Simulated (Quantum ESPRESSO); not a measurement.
# Bands by layer and vacuum level of bilayer T-MgBr2, part 4 of 6

Aim: the bands that angle-resolved photoemission would see on bilayer T-MgBr2, and the vacuum level.

Quantum ESPRESSO 7.5; DFT, PBEsol, plane waves, ultrasoft GBRV pseudopotentials, scalar-relativistic (the session's first sound run).

So far, gap on the k-mesh (eV): step 2 (the crystal that the slab is cut from) 4.12.

### 6. Bands by layer

The bands are solved at chosen points on the fixed potential, and their plane-wave coefficients give each state's share by layer.

File bands.in:

```
&control
  calculation = 'bands'
  prefix = 'pes'
  outdir = './tmp'
  pseudo_dir = './pp'
  verbosity = 'high'
/
&system
  ibrav = 0
  nat = 6
  ntyp = 2
  ecutwfc = 40.0
  ecutrho = 200.0
  occupations = 'smearing'
  nbnd = 34
  smearing = 'fd'
  degauss = 0.00147
/
&electrons
  conv_thr = 3.6e-08
  mixing_beta = 0.3
  electron_maxstep = 120
  mixing_mode = 'local-TF'
  diago_full_acc = .true.
/
ATOMIC_SPECIES
Br 79.9040 br_pbesol_v1.4.uspp.F.UPF
Mg 24.3050 mg_pbesol_v1.4.uspp.F.UPF
CELL_PARAMETERS angstrom
 3.810000230 0.000000000 0.000000000
 -1.905000110 3.299555450 0.000000000
 0.000000000 0.000000000 24.390002210
ATOMIC_POSITIONS crystal
Br 0.333333330 0.666666670 0.689750340
Mg 0.000000000 0.000000000 0.628166870
Br 0.666666670 0.333333330 0.566733790
Br 0.333333330 0.666666670 0.433266210
Mg 0.000000000 0.000000000 0.371833130
Br 0.666666670 0.333333330 0.310249660
K_POINTS crystal
48
 0.33333333 0.33333333 0.00000000 1
 0.31666667 0.31666667 0.00000000 1
 0.30000000 0.30000000 0.00000000 1
 0.28333333 0.28333333 0.00000000 1
 0.26666667 0.26666667 0.00000000 1
 0.25000000 0.25000000 0.00000000 1
 ! [... 40 more points ...]
 0.36666667 0.26666667 0.00000000 1
 0.35000000 0.30000000 0.00000000 1
```

Command:

```sh
OMP_NUM_THREADS=1 mpirun -n 4 pw.x -nk 4 -in bands.in > bands.out
```

The program printed:

```text
[banner, memory and clock lines left out]
Program PWSCF v.7.5 starts

          URL

     Atomic positions and unit cell read from directory:
     ./tmp/pes.save/

     Message from routine setup:
     using ibrav=0 with symmetry is DISCOURAGED, use correct ibrav instead

     G-vector sticks info

     bravais-lattice index     =            0
     lattice parameter (alat)  =       7.1999  a.u.
     unit-cell volume          =    2069.1352 (a.u.)^3
     number of atoms/cell      =            6
     number of atomic types    =            2
     number of electrons       =        48.00
     number of Kohn-Sham states=           34
     kinetic-energy cutoff     =      40.0000  Ry
     charge density cutoff     =     200.0000  Ry
     Exchange-correlation= SLA  PW   PSX  PSC
                           (   1   4  10   8   0   0   0)

     celldm(1)=   7.199857  celldm(2)=   0.000000  celldm(3)=   0.000000
     celldm(4)=   0.000000  celldm(5)=   0.000000  celldm(6)=   0.000000

     crystal axes: (cart. coord. in units of alat)
               a(1) = (   1.000000   0.000000   0.000000 )
               a(2) = (  -0.500000   0.866025   0.000000 )
               a(3) = (   0.000000   0.000000   6.401575 )

     reciprocal axes: (cart. coord. in units 2 pi/alat)
               b(1) = (  1.000000  0.577351 -0.000000 )
               b(2) = (  0.000000  1.154701  0.000000 )
               b(3) = (  0.000000 -0.000000  0.156212 )

     PseudoPot. # 1 for Br read from file:
     ./pp/br_pbesol_v1.4.uspp.F.UPF
     Pseudo is Ultrasoft + core correction, Zval =  7.0
     Generated by new atomic code, or converted to UPF format
     Using radial grid of  879 points,  6 beta functions with:
                l(1) =   0
                l(2) =   0
                l(3) =   1
                l(4) =   1
                l(5) =   2
                l(6) =   2
     Q(r) pseudized with  8 coefficients,  rinner =    1.200   1.200   1.200
                                                       1.200   1.200

     PseudoPot. # 2 for Mg read from file:
     ./pp/mg_pbesol_v1.4.uspp.F.UPF
     Pseudo is Ultrasoft, Zval = 10.0
     Generated by new atomic code, or converted to UPF format
     Using radial grid of  821 points,  7 beta functions with:
                l(1) =   0
                l(2) =   0
                l(3) =   0
                l(4) =   1
                l(5) =   1
                l(6) =   2
                l(7) =   2
     Q(r) pseudized with  8 coefficients,  rinner =    1.200   1.200   1.200
                                                       1.200   1.200

     atomic species   valence    mass     pseudopotential
     Br                7.00    79.90400     Br( 1.00)
     Mg               10.00    24.30500     Mg( 1.00)

     12 Sym. Ops., with inversion, found

                                    s                        frac. trans.

      isym =  1     identity

 cryst.   s( 1) = (     1          0          0      )
                  (     0          1          0      )
                  (     0          0          1      )

 cart.    s( 1) = (  1.0000000  0.0000000  0.0000000 )
                  (  0.0000000  1.0000000  0.0000000 )
                  (  0.0000000  0.0000000  1.0000000 )

      isym =  2     180 deg rotation - cart. axis [1,0,0]

 cryst.   s( 2) = (     1          0          0      )
                  (    -1         -1          0      )
                  (     0          0         -1      )

 cart.    s( 2) = (  1.0000000 -0.0000000  0.0000000 )
                  (  0.0000000 -1.0000000  0.0000000 )
                  (  0.0000000  0.0000000 -1.0000000 )

      isym =  3     120 deg rotation - cryst. axis [0,0,1]

 cryst.   s( 3) = (     0          1          0      )
                  (    -1         -1          0      )
                  (     0          0          1      )

 cart.    s( 3) = ( -0.5000000 -0.8660258  0.0000000 )
                  (  0.8660250 -0.5000000  0.0000000 )
                  (  0.0000000  0.0000000  1.0000000 )

      isym =  4     120 deg rotation - cryst. axis [0,0,-1]

 cryst.   s( 4) = (    -1         -1          0      )
                  (     1          0          0      )
                  (     0          0          1      )

 cart.    s( 4) = ( -0.5000000  0.8660258  0.0000000 )
                  ( -0.8660250 -0.5000000  0.0000000 )
                  (  0.0000000  0.0000000  1.0000000 )

      isym =  5     180 deg rotation - cryst. axis [0,1,0]

 cryst.   s( 5) = (    -1         -1          0      )
[...]
cart.    s( 5) = ( -0.5000000 -0.8660258  0.0000000 )
[...]
isym =  6     180 deg rotation - cryst. axis [1,1,0]

 cryst.   s( 6) = (     0          1          0      )
[...]
cart.    s( 6) = ( -0.5000000  0.8660258  0.0000000 )
[...]
isym =  7     inversion

 cryst.   s( 7) = (    -1          0          0      )
[...]
cart.    s( 7) = ( -1.0000000 -0.0000000  0.0000000 )
[...]
isym =  8     inv. 180 deg rotation - cart. axis [1,0,0]

 cryst.   s( 8) = (    -1          0          0      )
[...]
cart.    s( 8) = ( -1.0000000  0.0000000  0.0000000 )
[...]
isym =  9     inv. 120 deg rotation - cryst. axis [0,0,1]

 cryst.   s( 9) = (     0         -1          0      )
[...]
cart.    s( 9) = (  0.5000000  0.8660258  0.0000000 )
[...]
isym = 10     inv. 120 deg rotation - cryst. axis [0,0,-1]

 cryst.   s(10) = (     1          1          0      )
[...]
cart.    s(10) = (  0.5000000 -0.8660258  0.0000000 )
[...]
isym = 11     inv. 180 deg rotation - cryst. axis [0,1,0]

 cryst.   s(11) = (     1          1          0      )
                  (     0         -1          0      )
                  (     0          0          1      )

 cart.    s(11) = (  0.5000000  0.8660258  0.0000000 )
                  (  0.8660250 -0.5000000  0.0000000 )
                  (  0.0000000  0.0000000  1.0000000 )

      isym = 12     inv. 180 deg rotation - cryst. axis [1,1,0]

 cryst.   s(12) = (     0         -1          0      )
                  (    -1          0          0      )
                  (     0          0          1      )

 cart.    s(12) = (  0.5000000 -0.8660258  0.0000000 )
                  ( -0.8660250 -0.5000000  0.0000000 )
                  (  0.0000000  0.0000000  1.0000000 )

   Cartesian axes

     site n.     atom                  positions (alat units)
         1        Br     tau(   1) = (  -0.0000000   0.5773500   4.4154885  )
[...]
k(    9) = (   0.2000000   0.3464103   0.0000000), wk =   0.0416667
        k(   10) = (   0.1833333   0.3175428   0.0000000), wk =   0.0416667
        k(   11) = (   0.1666667   0.2886753   0.0000000), wk =   0.0416667
        k(   12) = (   0.1500000   0.2598077   0.0000000), wk =   0.0416667
        k(   13) = (   0.1333333   0.2309402   0.0000000), wk =   0.0416667
        k(   14) = (   0.1166667   0.2020727   0.0000000), wk =   0.0416667
        k(   15) = (   0.1000000   0.1732052   0.0000000), wk =   0.0416667
        k(   16) = (   0.0833333   0.1443376   0.0000000), wk =   0.0416667
[...]
cryst. coord.
[...]
k(   41) = (   0.4666667   0.0666667   0.0000000), wk =   0.0416667
        k(   42) = (   0.4500000   0.1000000   0.0000000), wk =   0.0416667
        k(   43) = (   0.4333333   0.1333333   0.0000000), wk =   0.0416667
        k(   44) = (   0.4166667   0.1666667   0.0000000), wk =   0.0416667
        k(   45) = (   0.4000000   0.2000000   0.0000000), wk =   0.0416667
        k(   46) = (   0.3833333   0.2333333   0.0000000), wk =   0.0416667
        k(   47) = (   0.3666667   0.2666667   0.0000000), wk =   0.0416667
        k(   48) = (   0.3500000   0.3000000   0.0000000), wk =   0.0416667

     Dense  grid:    98847 G-vectors     FFT dimensions: (  36,  36, 216)

     Smooth grid:    70883 G-vectors     FFT dimensions: (  30,  30, 192)

     Dynamical RAM for                 wfc:       4.59 MB

     Dynamical RAM for     wfc (w. buffer):       4.59 MB

     Dynamical RAM for           str. fact:       3.02 MB

     Dynamical RAM for           local pot:       0.00 MB

     Dynamical RAM for          nlocal pot:      14.84 MB

     Dynamical RAM for                qrad:       3.03 MB

     Dynamical RAM for          rho,v,vnew:      10.93 MB

     Dynamical RAM for           G-vectors:       6.20 MB

     Dynamical RAM for          h,s,v(r/c):       0.21 MB

     Dynamical RAM for          <psi|beta>:       0.06 MB

     Dynamical RAM for                 psi:       9.17 MB

     Dynamical RAM for                hpsi:       9.17 MB

     Dynamical RAM for                spsi:       9.17 MB

     Dynamical RAM for      wfcinit/wfcrot:       9.20 MB

     Dynamical RAM for           addusdens:      79.94 MB

     The potential is recalculated from file :
     ./tmp/pes.save/charge-density

     negative rho (up, down):  9.309E-05 0.000E+00
     Starting wfcs are   26 randomized atomic wfcs +    8 random wfcs

     Band Structure Calculation
     Davidson diagonalization with overlap

     Computing kpt #:     1  of    12 on this pool
     c_bands:  1 eigenvalues not converged

     Computing kpt #:     2  of    12 on this pool
     c_bands:  1 eigenvalues not converged

     Computing kpt #:     3  of    12 on this pool
     c_bands:  1 eigenvalues not converged

     Computing kpt #:     4  of    12 on this pool
     c_bands:  1 eigenvalues not converged

     Computing kpt #:     5  of    12 on this pool

     Computing kpt #:     6  of    12 on this pool
     c_bands:  1 eigenvalues not converged

     Computing kpt #:     7  of    12 on this pool
     c_bands:  2 eigenvalues not converged

     Computing kpt #:     8  of    12 on this pool
     c_bands:  2 eigenvalues not converged

     Computing kpt #:     9  of    12 on this pool
     c_bands:  1 eigenvalues not converged

     Computing kpt #:    10  of    12 on this pool
     c_bands:  1 eigenvalues not converged

     Computing kpt #:    11  of    12 on this pool
     c_bands:  1 eigenvalues not converged

     Computing kpt #:    12  of    12 on this pool
     c_bands:  1 eigenvalues not converged

     ethr =  7.50E-11,  avg # of iterations =108.5

     End of band structure calculation

          k = 0.3333 0.5774 0.0000 (  8847 PWs)   bands (ev):

   -76.0566 -76.0566 -43.0151 -43.0151 -43.0151 -43.0151 -43.0137 -43.0137
   -15.2285 -15.2285 -15.2038 -15.2038  -5.3101  -5.2083  -4.8382  -4.8382
    -4.6443  -4.6443  -4.1664  -4.0088  -3.1083  -3.1083  -2.8013  -2.8013
     3.9099   4.3613   5.5055   5.5055   6.1657   6.1657   6.8937   7.4525
     7.6642   7.6662

          k = 0.3167 0.5485 0.0000 (  8843 PWs)   bands (ev):

   -76.0566 -76.0566 -43.0152 -43.0152 -43.0149 -43.0149 -43.0137 -43.0137
   -15.2427 -15.2335 -15.1988 -15.1977  -5.3218  -5.2394  -4.8495  -4.7968
    -4.6562  -4.6184  -4.1357  -3.9788  -3.1717  -3.0475  -2.8341  -2.7693
     3.9146   4.3457   5.4609   5.5497   6.1281   6.1795   6.8446   7.3947
     7.5631   7.6446

          k = 0.3000 0.5196 0.0000 (  8861 PWs)   bands (ev):

   -76.0566 -76.0566 -43.0153 -43.0153 -43.0147 -43.0147 -43.0137 -43.0137
   -15.2673 -15.2521 -15.1928 -15.1868  -5.3436  -5.2959  -4.8801  -4.7345
    -4.6480  -4.5495  -4.0563  -3.9004  -3.2395  -2.9947  -2.8606  -2.7380
     3.9323   4.3117   5.3912   5.6092   6.0722   6.1675   6.7544   7.2986
     7.4050   7.5316

          k = 0.2833 0.4907 0.0000 (  8855 PWs)   bands (ev):

   -76.0566 -76.0566 -43.0154 -43.0154 -43.0145 -43.0145 -43.0137 -43.0137
   -15.2991 -15.2782 -15.1898 -15.1780  -5.3587  -5.3424  -4.9099  -4.7466
    -4.5406  -4.4584  -3.9471  -3.7920  -3.3050  -2.9840  -2.8473  -2.7095
     3.9656   4.2752   5.3120   5.6480   6.0255   6.1186   6.6559   7.2035
     7.2597   7.3710

          k = 0.2667 0.4619 0.0000 (  8841 PWs)   bands (ev):

[...]
7.2000   7.2141

          k = 0.2500 0.4330 0.0000 (  8845 PWs)   bands (ev):

[...]
7.0769   7.1861

          k = 0.2333 0.4041 0.0000 (  8845 PWs)   bands (ev):

[...]
6.9443   7.1073

          k = 0.2167 0.3753 0.0000 (  8831 PWs)   bands (ev):

[...]
6.7651   6.8686

          k = 0.2000 0.3464 0.0000 (  8805 PWs)   bands (ev):

[...]
6.5230   6.6767

          k = 0.1833 0.3175 0.0000 (  8811 PWs)   bands (ev):

[...]
6.2640   6.5689

          k = 0.1667 0.2887 0.0000 (  8821 PWs)   bands (ev):

[...]
6.2012   6.5632

          k = 0.1500 0.2598 0.0000 (  8831 PWs)   bands (ev):

[...]
6.2073   6.4996

          k = 0.1333 0.2309 0.0000 (  8823 PWs)   bands (ev):

[...]
6.1609   6.5248

          k = 0.1167 0.2021 0.0000 (  8829 PWs)   bands (ev):

[...]
6.0999   6.6179

          k = 0.1000 0.1732 0.0000 (  8835 PWs)   bands (ev):

[...]
k = 0.0833 0.1443 0.0000 (  8843 PWs)   bands (ev):

[...]
k = 0.4667 0.3464 0.0000 (  8874 PWs)   bands (ev):

[...]
6.9548   7.2746

          k = 0.4500 0.3753 0.0000 (  8856 PWs)   bands (ev):

[...]
6.8148   7.0731

          k = 0.4333 0.4041 0.0000 (  8860 PWs)   bands (ev):

[...]
6.7308   6.9839

          k = 0.4167 0.4330 0.0000 (  8860 PWs)   bands (ev):

[...]
6.7746   7.0281

          k = 0.4000 0.4619 0.0000 (  8856 PWs)   bands (ev):

[...]
6.9843   7.1278

          k = 0.3833 0.4907 0.0000 (  8858 PWs)   bands (ev):

[...]
7.2498   7.2765

          k = 0.3667 0.5196 0.0000 (  8847 PWs)   bands (ev):

   -76.0566 -76.0566 -43.0154 -43.0154 -43.0147 -43.0147 -43.0137 -43.0137
   -15.2593 -15.2456 -15.1954 -15.1910  -5.3701  -5.3246  -4.9030  -4.7137
    -4.6505  -4.5297  -4.0444  -3.8990  -3.2059  -3.0149  -2.8519  -2.7521
     3.9108   4.2684   5.4652   5.5426   6.0979   6.1049   6.5789   7.0656
     7.4634   7.4974

          k = 0.3500 0.5485 0.0000 (  8849 PWs)   bands (ev):

   -76.0566 -76.0566 -43.0152 -43.0152 -43.0149 -43.0149 -43.0137 -43.0137
   -15.2411 -15.2324 -15.1996 -15.1987  -5.3257  -5.2445  -4.8572  -4.7831
    -4.6627  -4.6147  -4.1338  -3.9782  -3.1639  -3.0542  -2.8306  -2.7730
     3.9120   4.3396   5.5021   5.5099   6.1423   6.1623   6.8098   7.3454
     7.6176   7.6262

     XML data file, pseudopotentials, collected wavefunctions

                                        0.00s GPU  (    1521 calls)
```

It took 90 s on 4 MPI ranks of Intel Xeon Platinum 8375C at 2.90GHz (Ice Lake), shared host.

A(k,E), total over k along the path and E. Zero: valence-band maximum.

Values in eV⁻¹, 12 rows by 16 columns, each cell a mean:
```
1.08 1.32 1.97 2.71 2.84 2.28 1.69 1.87 2.64 2.18 1.90 2.20 2.42 2.31 1.24 1.05
0.94 0.98 0.82 0.94 1.55 1.78 1.88 1.91 1.67 1.70 1.81 1.73 1.55 1.59 1.39 0.96
0.09 0.10 0.10 0.12 0.23 0.89 1.40 1.19 0.47 0.19 0.23 0.49 0.71 0.35 0.14 0.10
0.05 0.06 0.06 0.07 0.09 0.14 0.21 0.17 0.11 0.09 0.09 0.10 0.10 0.09 0.07 0.05
0.06 0.06 0.07 0.08 0.09 0.11 0.13 0.12 0.10 0.09 0.08 0.08 0.08 0.08 0.07 0.06
0.10 0.10 0.11 0.14 0.17 0.21 0.25 0.23 0.19 0.16 0.14 0.13 0.12 0.12 0.10 0.10
0.32 0.36 0.47 0.69 1.11 1.85 2.62 2.23 1.50 1.00 0.68 0.52 0.46 0.40 0.35 0.32
2.98 3.01 3.71 4.33 5.04 5.85 5.43 5.72 5.50 4.68 4.33 4.25 4.24 3.75 3.16 2.99
2.66 3.25 3.02 3.05 2.42 0.93 0.56 0.67 1.62 2.60 2.34 2.26 2.29 2.82 3.20 2.67
4.04 3.34 2.88 2.13 1.63 1.47 1.40 1.43 1.55 1.92 2.70 2.42 2.06 2.22 2.95 4.01
0.48 0.52 0.40 0.28 0.26 0.31 0.37 0.34 0.28 0.27 0.43 1.01 1.39 1.27 0.82 0.49
0.11 0.11 0.10 0.08 0.07 0.07 0.07 0.07 0.07 0.08 0.09 0.12 0.13 0.13 0.12 0.11
```
Columns: k along the path (Å⁻¹) from 0 to 2.60; rows upwards: E (eV) from -5.44 to 7.47.

A(k,E), top over k along the path and E. Zero: valence-band maximum.

Ten even steps from '0' (0.02 eV⁻¹) to '9' (2.02 eV⁻¹), each cell a mean:
```
111224566433233343222334443111
222333322321112333333333321122
222111123223332233332111123322
000000001222222210012333320000
000000000012221000000000000000
000000000000000000000000000000
000000000000000000000000000000
000000000000000000000000000000
000000000000000000000000000000
000000000000000000000000000000
000000000000000000000000000000
000000000001110000000000000000
000011123457775433211111100000
444445677899999976666666655444
344565445542223555555666655443
334444453100000133333332345443
665444321000000012332111112456
554444333322222333344433334455
112211000111111100012333333221
000000000000000000000000000000
000000000000000000000000000000
000000000000000000000000000000
```
Columns: k along the path (Å⁻¹) from 0 to 2.60; rows upwards: E (eV) from -5.44 to 7.47.

A(k,E), middle over k along the path and E. Zero: valence-band maximum.

Values in eV⁻¹, 12 rows by 16 columns, each cell a mean:
```
0.29 0.38 0.57 0.68 0.69 0.39 0.11 0.20 0.59 0.56 0.56 0.67 0.74 0.73 0.41 0.28
0.27 0.27 0.23 0.28 0.46 0.57 0.68 0.66 0.49 0.51 0.56 0.55 0.51 0.48 0.39 0.27
0.03 0.03 0.03 0.03 0.07 0.29 0.43 0.38 0.15 0.06 0.07 0.15 0.22 0.11 0.04 0.03
0.02 0.02 0.02 0.02 0.03 0.04 0.07 0.06 0.03 0.03 0.03 0.03 0.03 0.03 0.02 0.02
0.02 0.02 0.02 0.03 0.03 0.04 0.05 0.04 0.04 0.03 0.03 0.03 0.03 0.03 0.02 0.02
0.04 0.04 0.04 0.05 0.07 0.08 0.10 0.09 0.07 0.06 0.05 0.05 0.05 0.04 0.04 0.04
0.12 0.14 0.18 0.27 0.45 0.76 1.08 0.92 0.62 0.41 0.28 0.21 0.18 0.16 0.13 0.12
1.11 1.14 1.44 1.76 2.05 2.39 2.24 2.35 2.23 1.90 1.73 1.66 1.63 1.44 1.20 1.11
1.04 1.26 1.14 1.13 0.94 0.36 0.21 0.25 0.64 0.98 0.87 0.86 0.88 1.09 1.24 1.05
1.53 1.27 1.10 0.78 0.52 0.44 0.41 0.43 0.48 0.66 1.00 0.90 0.76 0.82 1.11 1.52
0.19 0.20 0.15 0.10 0.09 0.11 0.12 0.12 0.09 0.09 0.16 0.39 0.54 0.49 0.32 0.19
0.04 0.04 0.04 0.03 0.03 0.02 0.02 0.02 0.03 0.03 0.03 0.04 0.05 0.05 0.04 0.04
```
Columns: k along the path (Å⁻¹) from 0 to 2.60; rows upwards: E (eV) from -5.44 to 7.47.

Peaks of A(k,E) at the labelled points: for each region the eleven nearest the zero at most, each over 6 % of that point's highest, and the highest may be left out; weight and spread sum the levels within three half widths or 0.3 eV, so near peaks share levels. Peaks of the spectral function, the first 40 of 63 rows:

```csv
point,weight on,E (eV),A (1/eV),weight near the peak,rms spread of levels (eV)
K,total,-2.96,4.087,6,0.258
K,total,-2.5,5.945,7,0.354
K,total,-1.86,3.65,4,0.284
K,total,-0.82,4.449,4,0.153
K,total,-0.58,4.382,4,0.153
K,total,6.18,1.921,2,0.226
K,total,6.6,1.96,2,0.226
K,top,-2.96,1.184,1.771,0.262
K,top,-2.44,1.778,1.797,0.312
K,top,-1.88,1.028,1.224,0.278
K,top,-0.82,1.357,1.185,0.153
K,top,-0.6,1.257,1.185,0.153
K,top,6.18,0.652,0.706,0.225
K,top,6.6,0.714,0.706,0.225
K,middle,-2.96,1.561,2.234,0.252
K,middle,-2.54,2.273,2.234,0.252
K,middle,-1.84,1.498,1.437,0.283
K,middle,-0.8,1.573,1.473,0.153
K,middle,-0.58,1.691,1.473,0.153
K,middle,6.18,0.554,0.526,0.224
K,middle,6.6,0.476,0.526,0.224
Γ,total,-3.18,1.995,2,0.203
Γ,total,-2.8,2.017,2,0.203
Γ,total,-0.3,9.335,10,0.253
Γ,total,-0.08,9.369,9,0.162
Γ,total,4.64,1.889,2,0.29
Γ,total,5.22,2.036,2,0.29
Γ,total,5.96,3.444,2,0.011
Γ,top,-3.18,0.618,0.671,0.201
Γ,top,-2.8,0.719,0.671,0.201
Γ,top,-0.08,2.628,2.453,0.159
Γ,top,4.64,0.565,0.667,0.288
Γ,top,5.22,0.717,0.667,0.288
Γ,top,5.96,0.917,0.525,0.011
Γ,top,7.22,0.757,0.572,0.125
Γ,middle,-3.18,0.676,0.584,0.197
Γ,middle,-2.82,0.518,0.584,0.197
Γ,middle,-0.32,3.985,4.124,0.237
Γ,middle,-0.1,3.822,3.807,0.165
Γ,middle,4.64,0.667,0.579,0.278
```

States with weight above 0.08 nearest the zero at K of the zone, within the window kept, -3.5 to 7.6 eV (levels that the program groups as degenerate share a row):

```csv
E (eV),"weight, total","weight, top","weight, middle"
-3.05,1.00,0.27,0.43
-2.95,1.00,0.32,0.33
-2.58,2.00,0.51,0.90
-2.38,2.00,0.68,0.57
-1.90,1.00,0.29,0.40
-1.75,1.00,0.25,0.47
-0.85,2.00,0.63,0.66
-0.54,2.00,0.55,0.81
6.17,1.00,0.33,0.30
6.62,1.00,0.37,0.23
```

States with weight above 0.08 nearest the zero at Γ of the zone, within the window kept, -3.5 to 7.6 eV (levels that the program groups as degenerate share a row):

```csv
E (eV),"weight, total","weight, top","weight, middle"
-3.19,1.00,0.30,0.36
-2.79,1.00,0.37,0.22
-0.86,1.00,0.32,0.32
-0.38,2.00,0.46,1.02
-0.34,2.00,0.58,0.79
-0.18,1.00,0.28,0.38
-0.04,2.00,0.63,0.70
0.00,2.00,0.51,0.92
4.63,1.00,0.29,0.37
5.21,1.00,0.37,0.21
```

States with weight above 0.08 nearest the zero at M of the zone, within the window kept, -3.5 to 7.6 eV (levels that the program groups as degenerate share a row):

```csv
E (eV),"weight, total","weight, top","weight, middle"
-2.99,1.00,0.33,0.32
-2.80,1.00,0.29,0.38
-1.46,1.00,0.28,0.40
-1.20,1.00,0.24,0.48
-1.12,1.00,0.35,0.27
-1.12,1.00,0.30,0.36
-0.65,1.00,0.26,0.42
-0.61,1.00,0.32,0.32
-0.51,1.00,0.30,0.37
-0.41,1.00,0.24,0.48
```

[end of part 4 of 6]

[Logs are printed without paths, hosts, clocks, repeated set-up lines and the standing remarks that a program may print on its own settings, such as how far it seeks lower states.]

[Hosts, paths, dates, database ids (printed as entryN), source tags and the programs' standing remarks are cut or masked in the printed files.]

[Maps of the electrostatic potential energy from the unnamed code leave out the sawtooth potential of an applied field or a dipole correction, so their vacuum need not be flat; work functions include it.]
